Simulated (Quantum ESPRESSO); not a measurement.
# AlAs (F-43m): phonons by level of theory, part 2 of 4

Aim: how far do the phonons of AlAs (F-43m) hang on the functional and the potentials?

Quantum ESPRESSO 7.5; DFT LDA, scalar-relativistic, plane waves, GBRV ultrasoft pseudopotentials.

So far. Step 2 (A first look): A gap of 1.3 eV opens on this mesh, so the crystal is taken as an insulator; the start stands at -0.95 GPa. Step 4 (Self-consistent run for the response): The cell stands at -0.0070 GPa, close enough for phonons.

### Step 5. Linear response at Γ

At q = 0 one unit cell holds all displacements; symmetry groups them into irreducible representations that are solved one by one. The response to a field gives ε∞ and the Born charges, which polar modes need.

ph.in reads:

```
phonons
&INPUTPH
  prefix = 'x'
  outdir = './tmp'
  fildyn = 'g.dyn'
  tr2_ph = 1.0d-18
  epsil  = .true.
/
0.000000000000 0.000000000000 0.000000000000
```

Run with:

```sh
$ OMP_NUM_THREADS=1 mpirun -n 4 ph.x -nk 4 -in ph.in > ph.out
```

Log:

```text
[banners, grids, parts of the stress and lines that vanish by symmetry left out]
[banner, memory and clock lines left out]
Program PHONON v.7.5

     ./tmp/x.save/

     IMPORTANT: XC functional enforced from input :
     Exchange-correlation= PZ
                           (   1   1   0   0   0   0   0)
     Any further DFT definition will be discarded
     Please, verify this is what you really want

     G-vector sticks info

     Reading collected, re-writing distributed wavefunctions in ./tmp/

     Number and degeneracy of irreps per q-point
       N         xq(1)         xq(2)         xq(3)   N irreps
       1   0.000000000   0.000000000   0.000000000       2
        3   3

     Calculation of q =    0.0000000   0.0000000   0.0000000

     phonons

     bravais-lattice index     =            0
     lattice parameter (alat)  =       7.5312  a.u.
     unit-cell volume          =     302.0473 (a.u.)^3
     number of atoms/cell      =            2
     number of atomic types    =            2
     kinetic-energy cut-off    =      40.0000  Ry
     charge density cut-off    =     240.0000  Ry
     convergence threshold     =      1.0E-18
     beta                      =       0.7000
     number of iterations used =            4
     Exchange-correlation= PZ
                           (   1   1   0   0   0   0   0)

     celldm(1)=    7.53119  celldm(2)=    0.00000  celldm(3)=    0.00000
     celldm(4)=    0.00000  celldm(5)=    0.00000  celldm(6)=    0.00000

     crystal axes: (cart. coord. in units of alat)
               a(1) = (  0.0000  0.7071  0.7071 )
               a(2) = (  0.7071  0.0000  0.7071 )
               a(3) = (  0.7071  0.7071  0.0000 )

     reciprocal axes: (cart. coord. in units 2 pi/alat)
               b(1) = ( -0.7071  0.7071  0.7071 )
               b(2) = (  0.7071 -0.7071  0.7071 )
               b(3) = (  0.7071  0.7071 -0.7071 )

     Atoms inside the unit cell:

     Cartesian axes

     site n.  atom      mass           positions (alat units)
        1  Al     26.9815   tau(    1) = (    0.00000    0.00000    0.00000  )
        2  As     74.9216   tau(    2) = (    0.35355    0.35355    0.35355  )

     Computing dynamical matrix for
                    q = (   0.0000000   0.0000000   0.0000000 )

     25 Sym.Ops. (with q -> -q+G )

     G cutoff =  344.8087  (  18907 G-vectors)     FFT grid: ( 40, 40, 40)
     G cutoff =  229.8724  (  10369 G-vectors)  smooth grid: ( 32, 32, 32)
     number of k points=    29
                       cart. coord. in units 2pi/alat
        k(    1) = (   0.0000000   0.0000000   0.0000000), wk =   0.0039062
        k(    2) = (   0.0883883   0.0883883  -0.0883883), wk =   0.0312500
        k(    3) = (   0.1767767   0.1767767  -0.1767767), wk =   0.0312500
        [... further k-points left out ...]

     PseudoPot. # 1 for Al read from file:
     ./pseudo/Al.upf
     Pseudo is Ultrasoft + core correction, Zval =  3.0
     Using radial grid of  893 points,  3 beta functions with:
                l(1) =   0
                l(2) =   1
                l(3) =   2
     Q(r) pseudized with  8 coefficients,  rinner =    0.900   0.900   0.900
                                                       0.900   0.900

     PseudoPot. # 2 for As read from file:
     ./pseudo/As.upf
     Pseudo is Ultrasoft + core correction, Zval =  5.0
     Using radial grid of  875 points,  6 beta functions with:
                l(1) =   0
                l(2) =   0
                l(3) =   1
                l(4) =   1
                l(5) =   2
                l(6) =   2
     Q(r) pseudized with  8 coefficients,  rinner =    1.300   1.300   1.300
                                                       1.300   1.300

     Mode symmetry, T_d (-43m)  point group:

     Electric field:
     Dielectric constant
     Born effective charges as d Force / d E

     Atomic displacements:
     There are    2 irreducible representations

     Representation     1      3 modes -  To be done

     Representation     2      3 modes -  To be done

     Alpha used in Ewald sum =   2.5000

     Electric Fields Calculation

      iter #   1   av.it.:   6.7
      thresh= 1.000E-02 alpha_mix =  0.700 |ddv_scf|^2 =  2.751E-07

      iter #   2   av.it.:  13.5
      thresh= 5.245E-05 alpha_mix =  0.700 |ddv_scf|^2 =  1.195E-08

      iter #   3   av.it.:  13.4
      thresh= 1.093E-05 alpha_mix =  0.700 |ddv_scf|^2 =  1.464E-10

      iter #   4   av.it.:  13.6
      thresh= 1.210E-06 alpha_mix =  0.700 |ddv_scf|^2 =  1.072E-12

      iter #   5   av.it.:  12.9
      thresh= 1.036E-07 alpha_mix =  0.700 |ddv_scf|^2 =  1.663E-15

      iter #   6   av.it.:  13.6
      thresh= 4.079E-09 alpha_mix =  0.700 |ddv_scf|^2 =  1.983E-17

      iter #   7   av.it.:  13.3
      thresh= 4.453E-10 alpha_mix =  0.700 |ddv_scf|^2 =  2.088E-19

     End of electric fields calculation

          Dielectric constant in cartesian axis

          (      10.081567674       0.000000000       0.000000000 )
          (      -0.000000000      10.081567674       0.000000000 )
          (       0.000000000       0.000000000      10.081567674 )

          Effective charges (d Force / dE) in cartesian axis without acoustic sum rule applied (asr)

           atom    1  Al    Mean Z*:        2.11353
      Ex  (        2.11353       -0.00000       -0.00000 )
      Ey  (       -0.00000        2.11353        0.00000 )
      Ez  (       -0.00000        0.00000        2.11353 )
           atom    2  As    Mean Z*:       -2.19663
      Ex  (       -2.19663        0.00000        0.00000 )
      Ey  (       -0.00000       -2.19663        0.00000 )
      Ez  (        0.00000        0.00000       -2.19663 )

          Effective charges Sum: Mean:       -0.08310
             -0.08310       -0.00000        0.00000
              0.00000       -0.08310        0.00000
              0.00000        0.00000       -0.08310

          Effective charges (d Force / dE) in cartesian axis with asr applied:
           atom    1  Al    Mean Z*:        2.15508
      E*x (        2.15508       -0.00000       -0.00000 )
      E*y (        0.00000        2.15508       -0.00000 )
      E*z (       -0.00000       -0.00000        2.15508 )
           atom    2  As    Mean Z*:       -2.15508
      E*x (       -2.15508        0.00000        0.00000 )
      E*y (       -0.00000       -2.15508        0.00000 )
      E*z (        0.00000        0.00000       -2.15508 )

     Representation #   1 modes #   1   2   3

     Self-consistent Calculation

      iter #   1   av.it.:   6.5
      thresh= 1.000E-02 alpha_mix =  0.700 |ddv_scf|^2 =  4.779E-08

      iter #   2   av.it.:  13.4
      thresh= 2.186E-05 alpha_mix =  0.700 |ddv_scf|^2 =  2.507E-09

      iter #   3   av.it.:  13.4
      thresh= 5.007E-06 alpha_mix =  0.700 |ddv_scf|^2 =  1.103E-10

      iter #   4   av.it.:  13.4
      thresh= 1.050E-06 alpha_mix =  0.700 |ddv_scf|^2 =  8.712E-13

      iter #   5   av.it.:  13.6
      thresh= 9.334E-08 alpha_mix =  0.700 |ddv_scf|^2 =  6.221E-15

      iter #   6   av.it.:  13.8
      thresh= 7.888E-09 alpha_mix =  0.700 |ddv_scf|^2 =  7.726E-17

      iter #   7   av.it.:  13.7
      thresh= 8.790E-10 alpha_mix =  0.700 |ddv_scf|^2 =  9.134E-19

     End of self-consistent calculation

     Convergence has been achieved

     Representation #   2 modes #   4   5   6

     Self-consistent Calculation

      iter #   1   av.it.:   4.3
      thresh= 1.000E-02 alpha_mix =  0.700 |ddv_scf|^2 =  6.622E-09

      iter #   2   av.it.:  13.0
      thresh= 8.138E-06 alpha_mix =  0.700 |ddv_scf|^2 =  4.837E-10

      iter #   3   av.it.:  13.0
      thresh= 2.199E-06 alpha_mix =  0.700 |ddv_scf|^2 =  2.962E-12

      iter #   4   av.it.:  13.8
      thresh= 1.721E-07 alpha_mix =  0.700 |ddv_scf|^2 =  8.286E-14

      iter #   5   av.it.:  13.9
      thresh= 2.879E-08 alpha_mix =  0.700 |ddv_scf|^2 =  1.871E-15

      iter #   6   av.it.:  13.7
      thresh= 4.326E-09 alpha_mix =  0.700 |ddv_scf|^2 =  2.589E-17

      iter #   7   av.it.:  13.4
      thresh= 5.088E-10 alpha_mix =  0.700 |ddv_scf|^2 =  2.534E-19

     End of self-consistent calculation

     Convergence has been achieved

     Number of q in the star =    1
     List of q in the star:
          1   0.000000000   0.000000000   0.000000000

          Dielectric constant in cartesian axis

          (      10.081567674       0.000000000       0.000000000 )
          (      -0.000000000      10.081567674       0.000000000 )
          (       0.000000000       0.000000000      10.081567674 )

          Effective charges (d Force / dE) in cartesian axis without acoustic sum rule applied (asr)

           atom    1  Al    Mean Z*:        2.11353
      Ex  (        2.11353       -0.00000       -0.00000 )
      Ey  (       -0.00000        2.11353        0.00000 )
      Ez  (       -0.00000        0.00000        2.11353 )
           atom    2  As    Mean Z*:       -2.19663
      Ex  (       -2.19663        0.00000        0.00000 )
      Ey  (       -0.00000       -2.19663        0.00000 )
      Ez  (        0.00000        0.00000       -2.19663 )

          Effective charges Sum: Mean:       -0.08310
             -0.08310       -0.00000        0.00000
              0.00000       -0.08310        0.00000
              0.00000        0.00000       -0.08310

          Effective charges (d Force / dE) in cartesian axis with asr applied:
           atom    1  Al    Mean Z*:        2.15508
      E*x (        2.15508       -0.00000       -0.00000 )
      E*y (        0.00000        2.15508       -0.00000 )
      E*z (       -0.00000       -0.00000        2.15508 )
           atom    2  As    Mean Z*:       -2.15508
      E*x (       -2.15508        0.00000        0.00000 )
      E*y (       -0.00000       -2.15508        0.00000 )
      E*z (        0.00000        0.00000       -2.15508 )

     Diagonalizing the dynamical matrix

     q = (    0.000000000   0.000000000   0.000000000 )

 **************************************************************************
     freq (    1) =      -0.198439 [THz] =      -6.619204 [cm-1]
     freq (    2) =      -0.198439 [THz] =      -6.619204 [cm-1]
     freq (    3) =      -0.198439 [THz] =      -6.619204 [cm-1]
     freq (    4) =      10.792738 [THz] =     360.006988 [cm-1]
     freq (    5) =      10.792738 [THz] =     360.006988 [cm-1]
     freq (    6) =      10.792738 [THz] =     360.006988 [cm-1]
 **************************************************************************

     Mode symmetry, T_d (-43m)  point group:

     freq (   1-   3) =         -6.6  [cm-1]   --> T_2  G_15 P_4   I+R
     freq (   4-   6) =        360.0  [cm-1]   --> T_2  G_15 P_4   I+R
```

Elapsed: 26 s, on 4 MPI ranks of Arm Neoverse V1, shared host.

Numbers from this step:

```yaml
miss_of_the_charge_sum_rule: 0.08310 e
largest_acoustic_frequency_at_the_zone_centre_before_the_sum_rule: -6.62 cm⁻¹
highest_optical_zone_centre_mode_no_lo_to_term: 360.0 cm⁻¹
lowest_optical_zone_centre_mode: 360.0 cm⁻¹
mean_high_frequency_dielectric_constant: 10.08
largest_born_charge_in_size_third_of_the_trace: 2.197 e
```

Born charge (rows field, columns displacement), before the sum rule (e), principal values of the symmetric part by kind of site:

```
atom  atoms with these values    low  middle   high   mean
 Al1                        1   2.11    2.11   2.11   2.11
 As2                        1  -2.20   -2.20  -2.20  -2.20
```

In full for Al1:

```
2.11 0.00 0.00
0.00 2.11 0.00
0.00 0.00 2.11
```

High-frequency dielectric tensor:

```
10.08  0.00  0.00
 0.00 10.08  0.00
 0.00  0.00 10.08
```

The acoustic modes at Γ come out as far as 6.6 cm⁻¹ from zero, where they should vanish, a small numerical error; the Born charges miss their sum rule by 0.083 e, too much: mesh or cutoff is short for the field response.

### Step 6. Modes with the sum rule

A rigid shift of the crystal must cost nothing, but grids and finite bases break this; the acoustic sum rule is imposed before the matrix is diagonalised again. With Born charges the intensities follow, and the static dielectric tensor.

dynmat.in reads:

```
&INPUT
  fildyn = 'g.dyn'
  asr    = 'simple'
  fileig = 'dynmat.eig'
  lperm  = .true.
/
```

Run with:

```sh
$ dynmat.x -in dynmat.in > dynmat.out
```

Log:

```text
[banner, memory and clock lines left out]
Program DYNMAT v.7.5

     Reading Dynamical Matrix from file g.dyn
     ...Force constants read
     ...epsilon and Z* read
     A direction for q was not specified:TO-LO splitting will be absent

     Polarizability (A^3 units)
     multiply by 0.248312 for Clausius-Mossotti correction
        32.346651   -0.000000    0.000000
         0.000000   32.346651    0.000000
         0.000000    0.000000   32.346651

     IR activities are in (D/A)^2/amu units

# mode   [cm-1]    [THz]      IR
    1     -0.00   -0.0000    0.0000
    2     -0.00   -0.0000    0.0000
    3      0.00    0.0000    0.0000
    4    360.07   10.7945    5.4014
    5    360.07   10.7945    5.4014
    6    360.07   10.7945    5.4014

Electronic dielectric permittivity tensor (relative, adimensional)
        10.081568   -0.000000    0.000000
         0.000000   10.081568    0.000000
         0.000000    0.000000   10.081568

 ... with zone-center polar mode contributions
        12.066833   -0.000000    0.000000
        -0.000000   12.066833   -0.000000
         0.000000   -0.000000   12.066833
```

Elapsed: 0.46 s, on 1 thread.

This step gave:

```
highest optical zone-centre mode (no LO-TO term) : 360.1 cm⁻¹
lowest optical zone-centre mode                  : 360.1 cm⁻¹
mean static dielectric constant                  : 12.07
```

Unit eigenvectors of the mass-weighted matrix after the sum rule; no LO-TO term. The modes at Γ (shares of kinetic energy by element, %):

```
mode  frequency (cm⁻¹)  symmetry  Al %  As %
   1               0.0  acoustic    26    74
   2               0.0  acoustic    26    74
   3               0.0  acoustic    26    74
   4             360.1        T2    74    26
   5             360.1        T2    74    26
   6             360.1        T2    74    26
```

Displacements in mode 4 (360.1 cm⁻¹), the largest set to 1:
```
Al1  0.00  1.00  0.00
As2  0.00 -0.36  0.00
```

Degenerate modes summed, no LO-TO term. Infrared lines, with heights relative to the strongest:

```
position (cm⁻¹)  lines merged  label  IR intensity, relative
            360             3     T2                     100
```

Static dielectric tensor (ions relaxed, fixed cell):

```
12.07  0.00  0.00
 0.00 12.07  0.00
 0.00  0.00 12.07
```

The rule moves no optical mode by more than 0.1 cm⁻¹.

### Step 7. Modes along a direction of q (1 0 0)

A longitudinal polar mode sets up a macroscopic field that stiffens it; the term hangs on the direction from which q goes to zero.

dynmat.in reads:

```
&INPUT
  fildyn = 'g.dyn'
  asr    = 'simple'
  fileig = 'dynmat.eig'
  q(1)   = 1.0
  q(2)   = 0.0
  q(3)   = 0.0
/
```

Run with:

```sh
$ dynmat.x -in dynmat.in > dynmat.out
```

Log:

```text
[banner, memory and clock lines left out]
Program DYNMAT v.7.5

     Reading Dynamical Matrix from file g.dyn
     ...Force constants read
     ...epsilon and Z* read

     Polarizability (A^3 units)
     multiply by 0.248312 for Clausius-Mossotti correction
        32.346651   -0.000000    0.000000
         0.000000   32.346651    0.000000
         0.000000    0.000000   32.346651

     IR activities are in (D/A)^2/amu units

# mode   [cm-1]    [THz]      IR
    1     -0.00   -0.0000    0.0000
    2     -0.00   -0.0000    0.0000
    3      0.00    0.0000    0.0000
    4    360.07   10.7945    5.4014
    5    360.07   10.7945    5.4014
    6    393.93   11.8096    5.4014
```

Run time: 0.45 s. Hardware: 1 thread.

Read from the output:

```
highest mode moved by the LO-TO term : 393.9 cm⁻¹
```

Zone-centre frequencies as printed; negative means imaginary. Modes:

```
mode  frequency (cm⁻¹)
   1                 0
   2                 0
   3                 0
   4             360.1
   5             360.1
   6             393.9
```

The field moves one mode, from 360 to 394 cm⁻¹; the others stay.

### Step 8. Relaxing the cell and atoms, PBE, GBRV ultrasoft

Each level has its own equilibrium cell, and frequencies belong to that cell.

The potential files change with the level, under the same file names as before.

This step: DFT PBE, scalar-relativistic, plane waves, GBRV ultrasoft pseudopotentials (Quantum ESPRESSO 7.5).

relax.in reads:

```
&CONTROL
  calculation   = 'vc-relax'
  prefix        = 'x'
  outdir        = './tmp'
  pseudo_dir    = './pseudo'
  tprnfor       = .true.
  tstress       = .true.
  forc_conv_thr = 2.0d-05
  etot_conv_thr = 1.0d-07
  nstep         = 40
/
&SYSTEM
  ibrav       = 0
  nat         = 2
  ntyp        = 2
  ecutwfc     = 48
  ecutrho     = 288.0
  occupations = 'fixed'
  nbnd        = 6
/
&ELECTRONS
  conv_thr         = 1.0d-11
  mixing_beta      = 0.7
  electron_maxstep = 100
/
&IONS
/
&CELL
  press_conv_thr = 0.2
/
ATOMIC_SPECIES
 Al     26.9815  Al.upf
 As     74.9216  As.upf
CELL_PARAMETERS angstrom
     0.000000000    2.818054961    2.818054961
     2.818054961    0.000000000    2.818054961
     2.818054961    2.818054961    0.000000000
ATOMIC_POSITIONS crystal
 Al     0.000000000   0.000000000   0.000000000
 As     0.250000000   0.250000000   0.250000000
K_POINTS automatic
 8 8 8 0 0 0
```

Run with:

```sh
$ OMP_NUM_THREADS=1 mpirun -n 4 pw.x -nk 4 -in relax.in > relax.out
```

Log:

```text
[banners, grids, parts of the stress and lines that vanish by symmetry left out]
[banner, memory and clock lines left out]
Program PWSCF v.7.5

[...]
kinetic-energy cutoff     =      48.0000  Ry
     charge density cutoff     =     288.0000  Ry
     scf convergence threshold =      1.0E-11
[...]
energy convergence thresh.=      1.0E-07
     force convergence thresh. =      2.0E-05
     press convergence thresh. =      2.0E-01
     Exchange-correlation= SLA  PW   PBE  PBE
                           (   1   4   3   4   0   0   0)
[...]
24 Sym. Ops. (no inversion) found
[...]
number of k points=    29
[...]
End of self-consistent calculation
[...]
highest occupied, lowest unoccupied level (ev):     5.0057    6.4116
!    total energy              =     -47.04932378 Ry
[...]
convergence has been achieved in  10 iterations
[...]
kinetic-energy cutoff     =      48.0000  Ry
     charge density cutoff     =     288.0000  Ry
     scf convergence threshold =      1.0E-13
[...]
press convergence thresh. =      2.0E-01
     Exchange-correlation= SLA  PW   PBE  PBE
                           (   1   4   3   4   0   0   0)
[...]
24 Sym. Ops. (no inversion) found
[...]
number of k points=    29
[...]
End of self-consistent calculation
[...]
highest occupied, lowest unoccupied level (ev):     4.5222    6.0168
!    total energy              =     -47.05134133 Ry
[...]
convergence has been achieved in  13 iterations
[...]
atom    1 type  1   force =    -0.00000000    0.00000000    0.00000000
     atom    2 type  2   force =    -0.00000000   -0.00000000   -0.00000000
     Total force =     0.000000     Total SCF correction =     0.000000
[...]
total   stress  (Ry/bohr**3)                   (kbar)     P=       -0.02
[...]
XML data file, charge density, pseudopotentials, collected wavefunctions
```

Elapsed: 19 s, on 4 MPI ranks; 76 s of CPU time.

Step by step:

```
step  energy less that of the first step (eV)  largest force (eV/Å)  pressure (GPa)  volume (Å³)
   1                                   0.0000                0.0000            3.87        44.76
   2                                  -0.0170                0.0000            2.30        45.65
   3                                  -0.0263                0.0000            0.72        46.64
   4                                  -0.0274                0.0000            0.04        47.10
   5                                  -0.0274                0.0000            0.00        47.13
   6                                  -0.0274                0.0000            0.00        47.13
   7                                  -0.0275                0.0000            0.00        47.13
```

```
conventional cell, symmetrised  before  after  change
                         a (Å)   5.636  5.734  +1.7 %
                         b (Å)   5.636  5.734  +1.7 %
                         c (Å)   5.636  5.734  +1.7 %
              volume (Å³/atom)   22.38  23.56  +5.3 %
```

Final coordinates:

```
Al As
1.0
     0.00000    2.86693    2.86693
     2.86693    0.00000    2.86693
     2.86693    2.86693    0.00000
Al As
1 1
Cartesian
  0.0000 0.0000 0.0000
  1.4335 1.4335 1.4335
```

Read from the output:

- volume per atom: 23.56 Å³
- pressure: -0.002 GPa
- gap on the k-mesh: 1.495 eV

The volume changes by +5.3 % from the cell with which this run began.

[end of part 2 of 4]

[Host names and launcher messages were left out of these logs when they were recorded.]

[Logs are printed without paths, hosts, clocks, repeated set-up lines and the standing remarks that a program may print on its own settings, such as how far it seeks lower states.]

[Hosts, paths, dates, database ids (printed as entryN), source tags and the programs' standing remarks are cut or masked in the printed files.]
